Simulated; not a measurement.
# YN (Fm-3m): from the cell to its phonons, part 2 of 2

Task: relax YN (Fm-3m), then find its harmonic phonons.

DFT PBEsol, scalar-relativistic, plane waves, PAW.

So far. Step 3 (Tight relaxation): The forces vanish by symmetry and the pressure is -0.002 GPa, within the tolerances set. The cell now holds 14.32 Å³/atom. Step 4 (Zone-centre response): Before it was imposed, the acoustic sum rule was missed by 2.2e-5 eV/Å². Small misses are needed for a sound result but don't prove that mesh and cutoff are converged. The lowest optical mode is real, 168 cm⁻¹. The relaxed cell has a = 4.856 Å (conventional setting).

### Step 5. The dispersion (continued)

Harmonic thermodynamic functions per atom, from the density of states. Interpolated from a 4×4×4 q mesh. Thermodynamic functions, by row:

```
T (K)  F_vib (meV/atom)  S (J/mol-atom/K)  C_V (J/mol-atom/K)
    0             54.34                 0                   0
   50             54.25             0.795               2.489
  100             52.96             4.522               8.943
  200             43.49             13.68               17.31
  300             25.12             21.47               20.86
  400             -0.48             27.71               22.46
  500            -31.93             32.83                23.3
  600            -68.24             37.12               23.78
  700            -108.7             40.81               24.07
  800            -152.7             44.04               24.27
  900            -199.8             46.91               24.41
 1000            -249.8             49.48               24.51
```

Harmonic mean-square displacement, third of the trace. Interpolated from a 4×4×4 q mesh. Mean square displacements, by row:

```
T (K)  Y1 U_eq (Å²)  N2 U_eq (Å²)
    0       0.00112       0.00323
  100       0.00146       0.00336
  300       0.00331       0.00497
  600        0.0064        0.0086
```

Symmetry leaves 8 wavevectors to solve. The lowest mode among them, the acoustic zeros apart, lies at q = (0, 0, 0.25) and is real, 107 cm⁻¹.

### Step 6. Finite displacements in a supercell

Finite displacements in a 2×2×2 supercell give force constants from forces alone. They are exact at the wavevectors that the supercell holds, where they check the linear-response result.

The input, input.yaml:

```yaml
crystal:
  lattice:
    - [0.0, 2.4281564098, 2.4281564098]
    - [2.4281564098, 0.0, 2.4281564098]
    - [2.4281564098, 2.4281564098, 0.0]
  atoms:
    - { symbol: "Y", position: [0.0, 0.0, 0.0] }
    - { symbol: "N", position: [0.5, 0.5, 0.5] }
kpoints:
  mp_grid: { grid: [12, 12, 12] }
hamiltonian:
  xc: pbesol
scf:
  occupations: { method: gaussian, width: 0.01 }
output:
  eigenvalues: true
phonons:
  method: fd
  supercell: [2, 2, 2]
  temperatures: { t_max: 1000, t_step: 50 }
  qpath:
    path:
      - [[0.0, 0.0, 0.0], [0.5, 0.0, 0.5], [0.625, 0.25, 0.625]]
      - [[0.375, 0.375, 0.75], [0.0, 0.0, 0.0], [0.5, 0.5, 0.5], [0.5, 0.25, 0.75], [0.5, 0.0, 0.5]]
    npoints: 10
```

Launch:

```console
dft run input.yaml --threads 4 --pin off --max-ram 7168MiB --backend cpu --events-out ev --progress --plain --runs-dir out
```

It took 35 s on 4 threads of Arm Neoverse V1, shared host; peak memory 1.1 GiB; 2.2 min of CPU time.

This step gave:

```yaml
atoms_in_the_supercell: 16
sum_rule_residual_before_enforcement: 1.23e-4 eV/Å²
highest_frequency_on_the_path_or_at_a_solved_wavevector: 557.1 cm⁻¹
```

Interpolated from a 2×2×2 supercell, rough between the solved points, with the LO-TO term (at Γ the limit along the path; where Γ stands inside the path, tables give the limit on arrival). Phonon branches along the path, in cm⁻¹:

```
    point  branch 1  branch 2  branch 3  branch 4  branch 5  branch 6
        Γ         0         0         0       168       168       491
  halfway       140       140       189       275       275       499
        X       149       149       234       254       254       442
  halfway       152       171       232       268       292       440
        U       151       211       226       300       373       433
jump to K       151       211       226       300       373       433
  halfway       106       161       227       308       333       514
        Γ         0         0         0       168       168       491
  halfway       108       108       220       292       292       524
        L       141       141       307       381       381       557
  halfway       149       180       267       345       393       487
        W       180       210       210       320       397       397
  halfway       168       174       229       288       312       436
        X       149       149       234       254       254       442
```

The phonon density of states has structure finer than the step of the table below, so its rows give means over 20 cm⁻¹, whole bins alone (the curve runs from 2.5 to 558 cm⁻¹). Peaks (cm⁻¹: height): 152.5: 0.0482, 232.5: 0.031, 322.5: 0.0214, 507.5: 0.0161.

Tetrahedra on a 22×22×22 mesh, mean over bins of 5 cm-1. Interpolated from a 2×2×2 supercell, rough between the solved points. The phonon density of states by wavenumber; means over each step:

```
wavenumber (cm⁻¹)  phonon density of states (1/cm⁻¹/cell)
               20                                  4.7e-5
               40                                  2.7e-4
               60                                  8.1e-4
               80                                 0.00209
              100                                 0.00486
              120                                  0.0108
              140                                  0.0285
              160                                  0.0297
              180                                  0.0159
              200                                  0.0126
              220                                  0.0117
              240                                  0.0201
              260                                  0.0137
              280                                  0.0146
              300                                  0.0153
              320                                  0.0194
              340                                  0.0168
              360                                  0.0121
              380                                  0.0127
              400                                 0.00763
              420                                 0.00286
              440                                 0.00763
              460                                 0.00676
              480                                 0.00710
              500                                  0.0122
              520                                 0.00988
              540                                 0.00345
```

At Γ the two methods differ by at most 0.0 cm⁻¹.

### Step 7. Outcome

```json
{"space group after relaxation (within 0.01 Å)": "Fm-3m", "volume per atom": "14.3 Å³", "gap on the k-mesh": "0.0755 eV", "highest optical mode at the zone centre (no LO-TO term)": "168 cm⁻¹", "lowest optical zone-centre mode": "168 cm⁻¹", "lowest mode on the q mesh (acoustic modes at Γ apart)": "107 cm⁻¹", "highest frequency on the path or at a solved wavevector": "564 cm⁻¹", "zero-point energy per atom": "54.3 meV", "heat capacity at 300 K": "20.9 J/(mol atoms K)", "vibrational entropy at 300 K": "21.5 J/(mol atoms K)", "Debye temperature (second moment)": "594 K", "imaginary modes on the 4×4×4 q mesh": "none"}
```

In words: The structure is a minimum as far as tested: no mode is imaginary at the 8 irreducible wavevectors of the 4×4×4 mesh, and the softest away from the acoustic zeros lies at 107 cm⁻¹. Without the field, the optical modes at Γ form one degenerate level at 168 cm⁻¹. The highest mode in this list at Γ, 168.2 cm⁻¹, is mostly motion of N (86 % of the kinetic energy). Finite displacements and linear response differ by 0.0 cm⁻¹ in the highest zone-centre mode. These are harmonic frequencies at zero temperature: anharmonic shifts, linewidths and thermal expansion are left out.

[Logs are printed without paths, hosts, clocks, repeated set-up lines and the standing remarks that a program may print on its own settings, such as how far it seeks lower states.]

[Hosts, paths, dates, database ids (printed as entryN), source tags and the programs' standing remarks are cut or masked in the printed files.]
